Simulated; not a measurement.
**WO3 (P4/ncc): the host for defect calculations**

Before any defect goes in: WO3 (P4/ncc) at rest, and how it screens a charge.

Method: plane-wave PAW DFT, PBEsol; relaxation of the host's cell and atoms, in the first sound run; inputs show where later runs differ.

## (1) Starting point

It takes space group P4/ncc (No. 130, tetragonal). The conventional cell has a = 5.237 Å, b = 5.237 Å, c = 7.899 Å, α = 90.00°, β = 90.00°, γ = 90.00°. Nearest to W lie 6 O at 1.76 to 2.19 Å. Nearest to O lie 2 W at 1.90 Å. Nearest to O lie 2 W at 1.76 to 2.19 Å. Farther neighbours and most contacts between anions are not listed.

## (2) Host cell relaxation

Cell and atoms are relaxed together, until forces and stress fall under their thresholds.

cell/input.yaml

```yaml
crystal:
  lattice:
    - [5.236582, 0.0, 0.0]
    - [0.0, 5.236582, 0.0]
    - [0.0, 0.0, 7.8991573]
  atoms:
    - { symbol: W, position: [0.0, 0.5, 0.21665774] }
    - { symbol: W, position: [0.0, 0.5, 0.71665774] }
    - { symbol: W, position: [0.5, 0.0, 0.28334226] }
    - { symbol: W, position: [0.5, 0.0, 0.78334226] }
    - { symbol: O, position: [0.29704974, 0.29704974, 0.75] }
    - { symbol: O, position: [0.79704974, 0.79704974, 0.25] }
    - { symbol: O, position: [0.29704974, 0.70295026, 0.25] }
    - { symbol: O, position: [0.20295026, 0.20295026, 0.25] }
    - { symbol: O, position: [0.79704974, 0.20295026, 0.75] }
    - { symbol: O, position: [0.70295026, 0.70295026, 0.75] }
    - { symbol: O, position: [0.20295026, 0.79704974, 0.75] }
    - { symbol: O, position: [0.70295026, 0.29704974, 0.25] }
    - { symbol: O, position: [0.0, 0.5, 0.99419025] }
    - { symbol: O, position: [0.5, 0.0, 0.50580975] }
    - { symbol: O, position: [0.0, 0.5, 0.49419025] }
    - { symbol: O, position: [0.5, 0.0, 0.00580975] }
basis:
  ecutwfc: 420
  xc_grid: 2
hamiltonian:
  xc: pbesol
kpoints:
  mp_grid: { grid: [5, 5, 4] }
scf:
  occupations: { method: fixed }
  max_iter: 100
relax:
  f_tol: 0.005
  max_steps: 60
  cell: {}
output:
  forces: true
  stress: true
checkpoint:
  write: "../cell.run"
  compress: false
  write_wavefunctions: false
  write_every: 100000
```

On the command line:

```console
> dft run input.yaml --threads 4 --pin off --max-ram 6594MiB --backend cpu --events-out ev --progress --plain --runs-dir out
```

Numbers of over 12 decimals in the logs are rounded to 6 here.

Output:

```text
[... repeated set-up lines and file paths are left out, and long positions are rounded to six places ...]
Engine: dft, aarch64-unknown-linux-gnu
Pseudopotentials: kind: paw
Pseudopotential: W, paw, valence charge 14, recommended cutoff 420 eV (normal), W.paw
Pseudopotential: O, paw, valence charge 6, recommended cutoff 420 eV (normal), O.paw
Functional definition: PBEsol
  exchange = pbesol_x
  correlation = pbesol_c
Crystal: 16 atoms, lattice volume = 216.609 Å³
Basis set: ecut = 420 eV, 4243 PW (Γ), exchange–correlation on 72×72×108 points (8 copies of the dense FFT grid, shifted against one another)
Bands: 80, of which v1, the nominal top of the filled ones, is band 64 counted from 1 (63 counted from 0)
Symmetry: 16 space group operations
Space group: P4/ncc (ITA 130), of the structure as read, at distance tolerance 6.0e-5 Å
k-points: 18 of 100
Non-local potential: W, projectors of the file, l = 0: 3, l = 1: 2, l = 2: 2, l = 3: 1
Non-local potential: O, projectors of the file, l = 0: 2, l = 1: 2, l = 2: 1
PAW form: soft (Blöchl's): semilocal exchange-correlation on the pseudo side does not see the compensation charge
PAW frozen core: W, regenerated for the run's functional, and the local potential with it (the file was generated under x = pbe(κ = 0.804, μ = 0.219515), c = pbe(β = 0.066725))
PAW frozen core: O, regenerated for the run's functional, and the local potential with it (the file was generated under x = pbe(κ = 0.804, μ = 0.219515), c = pbe(β = 0.066725))
PAW one-centre angular grid: W, 590 points (default); XC on 64 Gauss nodes
PAW one-centre angular grid: O, 110 points (default); XC on 64 Gauss nodes
Initial density: superposition of atomic densities (neutral atoms: chi_scale 0, normalization atom), corrected by the library's trained network
Initial wavefunctions: pseudopotential atomic-orbital guess
Functional: x = pbesol(κ = 0.804, μ = 0.123457), c = pbesol(β = 0.046)
SCF iter   1: F=—  HF=-47761.010343 eV  |F-HF|=—  |Δ(HF+E_count)|=         —  Δρ=1.81e-2  dr2=6.24e-1  ethr=1.77e-3  ⟨swp⟩=4.4  Hψ=4753  notcnv=0  defer=244
preconditioner: auto → Resta (q_TF=auto, 2.499 Å⁻¹)  ε∞=5.9  [insulator: Δε(μ)=0.849 eV  Ē_g=11.221 eV  n_scr=50 (ndim 8)  ℏωp=24.7 eV  f_vac=0.174  ε∞_Penn≈5.9]
SCF iter   2: F=—  HF=-47760.893105 eV  |F-HF|=—  |Δ(HF+E_count)|=   1.17e-1  Δρ=6.17e-3  dr2=7.80e-2  ethr=4.88e-4  ⟨swp⟩=2.0  Hψ=2295  notcnv=0  defer=245
SCF iter   3: F=—  HF=-47760.878646 eV  |F-HF|=—  |Δ(HF+E_count)|=   1.45e-2  Δρ=1.65e-3  dr2=3.66e-3  ethr=6.10e-5  ⟨swp⟩=2.0  Hψ=1932  notcnv=0  defer=216
automatic band count: iteration 3 solves 78 bands in place of 80: the levels show a gap, and the empty bands left out lie too high to hold charge; the band table lists the bands solved (type scf.n_extra_bands for more)
SCF iter   4: F=—  HF=-47760.878923 eV  |F-HF|=—  |Δ(HF+E_count)|=   2.77e-4  Δρ=7.42e-4  dr2=1.06e-3  ethr=2.86e-6  ⟨swp⟩=2.0  Hψ=2436  notcnv=0  defer=216
SCF iter   5: F=—  HF=-47760.878740 eV  |F-HF|=—  |Δ(HF+E_count)|=   1.82e-4  Δρ=1.86e-4  dr2=5.45e-5  ethr=8.28e-7  ⟨swp⟩=2.0  Hψ=2016  notcnv=0  defer=184
SCF iter   6: F=—  HF=-47760.879490 eV  |F-HF|=—  |Δ(HF+E_count)|=   7.50e-4  Δρ=4.91e-5  dr2=8.30e-6  ethr=4.26e-8  ⟨swp⟩=2.1  Hψ=2280  notcnv=0  defer=156
SCF iter   7: F=—  HF=-47760.879490 eV  |F-HF|=—  |Δ(HF+E_count)|=   5.14e-8  Δρ=1.67e-5  dr2=1.04e-6  ethr=6.48e-9  ⟨swp⟩=2.0  Hψ=1547  notcnv=0  defer=156
SCF iter   8: F=-47760.879491 eV  HF=-47760.879491 eV  |F-HF|=8.70e-8  |Δ(HF+E_count)|=   7.67e-7  Δρ=3.32e-6  dr2=4.05e-8  ethr=7.81e-11  ⟨swp⟩=3.7  Hψ=5667  notcnv=0
SCF 1 converged in 8 iterations: F = -47760.879491 eV  dr2 = 4.05e-8
  greatest PAW one-centre occupation: 1.000 electrons in one spin orbital (limit 2), on the W atom at site 3 (counted from 0), in its partial waves of l = 0
relax step   1: F+E_penalty+E_count = -47760.87949086 eV  Δ(F+E_penalty+E_count) = +0.000e0 eV  max|allowed force component| = 1.341e-1 eV/Å  Δτ_max = 0.0000 Å  P = -1.739 GPa  Ω = 216.609 Å³  (8 SCF iters, dr2 threshold 1.00e-7 eV, accepted)
[... the SCF cycles and remarks between the steps are left out from here to the last step ...]
relax step   2: F+E_penalty+E_count = -47760.89595285 eV  Δ(F+E_penalty+E_count) = -1.646e-2 eV  max|allowed force component| = 3.015e-2 eV/Å  Δτ_max = 0.0061 Å  P = +0.165 GPa  Ω = 215.087 Å³  energy of the carried Pulay correction = +6.747e-3 eV  (6 SCF iters, dr2 threshold 1.60e-6 eV, accepted)
relax step   3: F+E_penalty+E_count = -47760.89594515 eV  Δ(F+E_penalty+E_count) = +7.703e-6 eV  max|allowed force component| = 2.200e-2 eV/Å  Δτ_max = 0.0073 Å  P = +0.094 GPa  Ω = 215.416 Å³  energy of the carried Pulay correction = +5.284e-3 eV  (6 SCF iters, dr2 threshold 8.65e-8 eV, accepted)
relax step   4: F+E_penalty+E_count = -47760.89374397 eV  Δ(F+E_penalty+E_count) = +2.201e-3 eV  max|allowed force component| = 9.673e-3 eV/Å  Δτ_max = 0.0306 Å  P = -0.069 GPa  Ω = 216.583 Å³  energy of the carried Pulay correction = +1.157e-4 eV  (8 SCF iters, dr2 threshold 3.03e-8 eV, accepted)
relax step   5: F+E_penalty+E_count = -47760.89258760 eV  Δ(F+E_penalty+E_count) = +1.156e-3 eV  max|allowed force component| = 1.753e-2 eV/Å  Δτ_max = 0.0068 Å  P = +0.002 GPa  Ω = 216.846 Å³  energy of the carried Pulay correction = -1.046e-3 eV  (7 SCF iters, dr2 threshold 2.60e-8 eV, accepted)
relax step   6: F+E_penalty+E_count = -47760.89282063 eV  Δ(F+E_penalty+E_count) = -2.330e-4 eV  max|allowed force component| = 5.702e-3 eV/Å  Δτ_max = 0.0025 Å  P = +0.002 GPa  Ω = 216.825 Å³  energy of the carried Pulay correction = -9.549e-4 eV  (7 SCF iters, dr2 threshold 1.92e-8 eV, accepted)
relax step   7: F+E_penalty+E_count = -47760.89288816 eV  Δ(F+E_penalty+E_count) = -6.753e-5 eV  max|allowed force component| = 5.962e-4 eV/Å  Δτ_max = 0.0008 Å  P = -0.000 GPa  Ω = 216.811 Å³  energy of the carried Pulay correction = -8.907e-4 eV  (6 SCF iters, dr2 threshold 2.03e-9 eV, accepted)
Initial wavefunctions: pseudopotential atomic-orbital guess (no wavefunctions were taken with the density)
iter 1 solved again at ethr=2.97e-8 eV; its pass at ethr=3.10e-3 eV (dr2=3.81e-5 eV) is discarded
SCF iter   1: F=—  HF=-47760.892961 eV  |F-HF|=—  |Δ(HF+E_count)|=         —  Δρ=3.58e-5  dr2=3.03e-7  ethr=2.97e-8  ⟨swp⟩=4.1  Hψ=9109  notcnv=0  defer=252
SCF iter   2: F=—  HF=-47760.893867 eV  |F-HF|=—  |Δ(HF+E_count)|=   9.06e-4  Δρ=1.96e-5  dr2=9.36e-8  ethr=2.36e-10  ⟨swp⟩=3.0  Hψ=2623  notcnv=0  defer=240
SCF iter   3: F=—  HF=-47760.893869 eV  |F-HF|=—  |Δ(HF+E_count)|=   1.57e-6  Δρ=4.79e-6  dr2=3.66e-8  ethr=7.31e-11  ⟨swp⟩=2.0  Hψ=2109  notcnv=0  defer=240
SCF iter   4: F=—  HF=-47760.893869 eV  |F-HF|=—  |Δ(HF+E_count)|=   3.15e-9  Δρ=1.33e-6  dr2=1.48e-9  ethr=2.86e-11  ⟨swp⟩=2.0  Hψ=2051  notcnv=0  defer=240
SCF iter   5: F=—  HF=-47760.893869 eV  |F-HF|=—  |Δ(HF+E_count)|=  4.29e-10  Δρ=7.39e-7  dr2=3.14e-10  ethr=1.16e-12  ⟨swp⟩=2.0  Hψ=1995  notcnv=0  defer=240
SCF iter   6: F=-47760.893869 eV  HF=-47760.893869 eV  |F-HF|=1.16e-10  |Δ(HF+E_count)|=  1.46e-10  Δρ=2.33e-7  dr2=1.17e-10  ethr=1.00e-12  ⟨swp⟩=5.0  Hψ=4923  notcnv=0
SCF 8 converged in 6 iterations: F = -47760.893869 eV  dr2 = 1.17e-10
relax step   8: F+E_penalty+E_count = -47760.89386874 eV  Δ(F+E_penalty+E_count) = -9.806e-4 eV  max|allowed force component| = 5.290e-4 eV/Å  Δτ_max = 0.0000 Å  P = +0.007 GPa  Ω = 216.811 Å³  stress off target by 1.61e-2 GPa  SCF on the basis re-selected at this cell (its energy is not comparable with the rows above)  (6 SCF iters)
basis re-selected at this cell: Δ(F+E_penalty+E_count) = -9.806e-4 eV, ΔP = +0.007 GPa vs the last step (what re-selecting the basis moved, of the pressure what is left beyond the Pulay correction that the steps carried, after the strain that the cell walked [...]
SCF converged after 6 iterations
Free energy (F): -47760.893869 eV
Harris-Foulkes:  -47760.893869 eV  (|F-HF|=1.16e-10)
Internal energy: -47760.893869 eV  (E = F + TS)
E sigma→0 (E₀):  -47760.893869 eV
Fermi energy:    5.993624 eV
--- Per-component energies (eV) ---
  E_band       = -1378.975802
  E_kinetic    = 3874.650339
  E_local      = -10630.801377  (includes V_loc(G=0)·N_el)
  E_nonlocal   = 580.897683
  E_hartree    = 3891.613763
  E_xc         = -1920.354501
  E_vxc        = -2056.031913  (∫ρ·V_xc dr)
  E_paw        = -35568.295593  (= ΣΔE_a)
  E_vpaw       = -930.947621  (= ΣTr[D̂ρ^β])
  E_aug_tail   = 0.029356  (compensation charges beyond the density's cutoff)
  E_ewald      = -7989.944162
  E_core_change = 1.310624  (= ΣΔE_core)
  E_smearing   = -0.000000  (= −TS)
  E_closure    = 0.000000  (closes the sum)
  Σ components = -47760.893869   (vs F -47760.893869, Δ=0.00e0)
--- Forces (eV/Å), atoms counted from 1 ---
  atom   1  W      0.00000000    -0.00000000    -0.00052896
  atom   2  W      0.00000000    -0.00000000    -0.00052896
  atom   3  W      0.00000000     0.00000000     0.00052896
  atom   4  W     -0.00000000    -0.00000000     0.00052896
  atom   5  O     -0.00005244    -0.00005244    -0.00000000
  atom   6  O     -0.00005244    -0.00005244    -0.00000000
  atom   7  O     -0.00005244     0.00005244     0.00000000
  atom   8  O      0.00005244     0.00005244    -0.00000000
  atom   9  O     -0.00005244     0.00005244     0.00000000
  atom  10  O      0.00005244     0.00005244     0.00000000
  atom  11  O      0.00005244    -0.00005244    -0.00000000
  atom  12  O      0.00005244    -0.00005244    -0.00000000
  atom  13  O      0.00000000     0.00000000     0.00052494
  atom  14  O      0.00000000    -0.00000000    -0.00052494
  atom  15  O     -0.00000000     0.00000000     0.00052494
  atom  16  O     -0.00000000    -0.00000000    -0.00052494
  max |Σ_I F_I| component: 5.20e-18 eV/Å
--- Stress (GPa, compression-positive) ---
        0.016111       0.000000       0.000000
        0.000000       0.016111      -0.000000
        0.000000      -0.000000      -0.011948
  P = ⅓ Tr σ = 0.0068 GPa (0.068 kbar)
--- Relaxed structure (7 steps of the walk, 7 accepted, 1 SCFs on fresh bases) ---
  F+E_penalty+E_count = -47760.89386874 eV   max|allowed force component| = 5.290e-4 eV/Å   (the final SCF, on the basis selected at the relaxed cell)
  cell:  # Å, volume = 216.8107 Å³
    - [5.248381, 0, 0]
    - [0.0, 5.248381, 0]
    - [0, 0, 7.871004]
  atoms:
    - { symbol: W, position: [1.0093388379799703e-19, 0.500000, 0.216987] }
    - { symbol: W, position: [1.009338837979969e-19, 0.500000, 0.716987] }
    - { symbol: W, position: [0.500000, 0, 0.283013] }
    - { symbol: W, position: [0.500000, 0, 0.783013] }
    - { symbol: O, position: [0.290029, 0.290029, 0.75] }
    - { symbol: O, position: [0.790029, 0.790029, 0.25] }
    - { symbol: O, position: [0.290029, 0.709971, 0.25] }
    - { symbol: O, position: [0.209971, 0.209971, 0.25] }
    - { symbol: O, position: [0.790029, 0.209971, 0.75] }
    - { symbol: O, position: [0.709971, 0.709971, 0.75] }
    - { symbol: O, position: [0.209971, 0.790029, 0.75] }
    - { symbol: O, position: [0.709971, 0.290029, 0.25] }
    - { symbol: O, position: [1.0093388379799672e-19, 0.500000, 0.994094] }
    - { symbol: O, position: [0.500000, 0, 0.505906] }
    - { symbol: O, position: [1.0093388379799674e-19, 0.500000, 0.494094] }
    - { symbol: O, position: [0.500000, 0, 0.005906] }
```

Wall time 28 s (4 threads of Arm Neoverse V2, shared host); peak memory 0.78 GiB; 1.8 min of CPU time.

Step by step:

```csv
step,energy less that of the first step (eV),largest force component (eV/Å),pressure (GPa),volume (Å³)
1,0.0000,0.1341,-1.74,216.61
2,-0.0165,0.0301,0.17,215.09
3,-0.0165,0.0220,0.09,215.42
4,-0.0143,0.0097,-0.07,216.58
5,-0.0131,0.0175,0.00,216.85
6,-0.0133,0.0057,0.00,216.83
7,-0.0134,0.0006,0.00,216.81
8*,-0.0144,0.0005,0.01,216.81
```

Relaxation steps marked * repeat the geometry before them on a plane-wave basis chosen anew for their cell, so energy and pressure can jump there.

The run keeps the 16 symmetry operations that it works with, so distortions that break them were not tested.

```csv
"conventional cell, symmetrised",before,after,change
a (Å),5.237,5.248,+0.2 %
b (Å),5.237,5.248,+0.2 %
c (Å),7.899,7.871,-0.4 %
volume (Å³/atom),13.54,13.55,+0.1 %
```

The atoms that moved most (Å, as changes of fractional coordinates times the final cell):

```csv
atom,dx,dy,dz,length
O10,0.037,0.037,0.000,0.052
O7,-0.037,0.037,0.000,0.052
O12,0.037,-0.037,0.000,0.052
O5,-0.037,-0.037,0.000,0.052
O8,0.037,0.037,0.000,0.052
O9,-0.037,0.037,0.000,0.052
O11,0.037,-0.037,0.000,0.052
O6,-0.037,-0.037,0.000,0.052
```

Numbers from this step:

| Quantity | Value |
| --- | --- |
| pressure | 0.006758 GPa |

The relaxation ends with a largest force component of 5.3e-4 eV/Å and a pressure of 0.01 GPa.

(Continued in part 2 of 2.)

[Logs are printed without paths, hosts, clocks, repeated set-up lines and the standing remarks that a program may print on its own settings, such as how far it seeks lower states.]

[Hosts, paths, dates, database ids (printed as entryN), source tags and the programs' standing remarks are cut or masked in the printed files.]

[Runs of the host that timed out are not shown.]

[For some hosts the program warned that the k-mesh of the response run may be too coarse for force constants and the static dielectric constant; such warnings are not always shown.]

[The program warned that the k-mesh of a response run behind this text may be too coarse: force constants, and the static dielectric constant and all else formed from them, are not shown converged.]
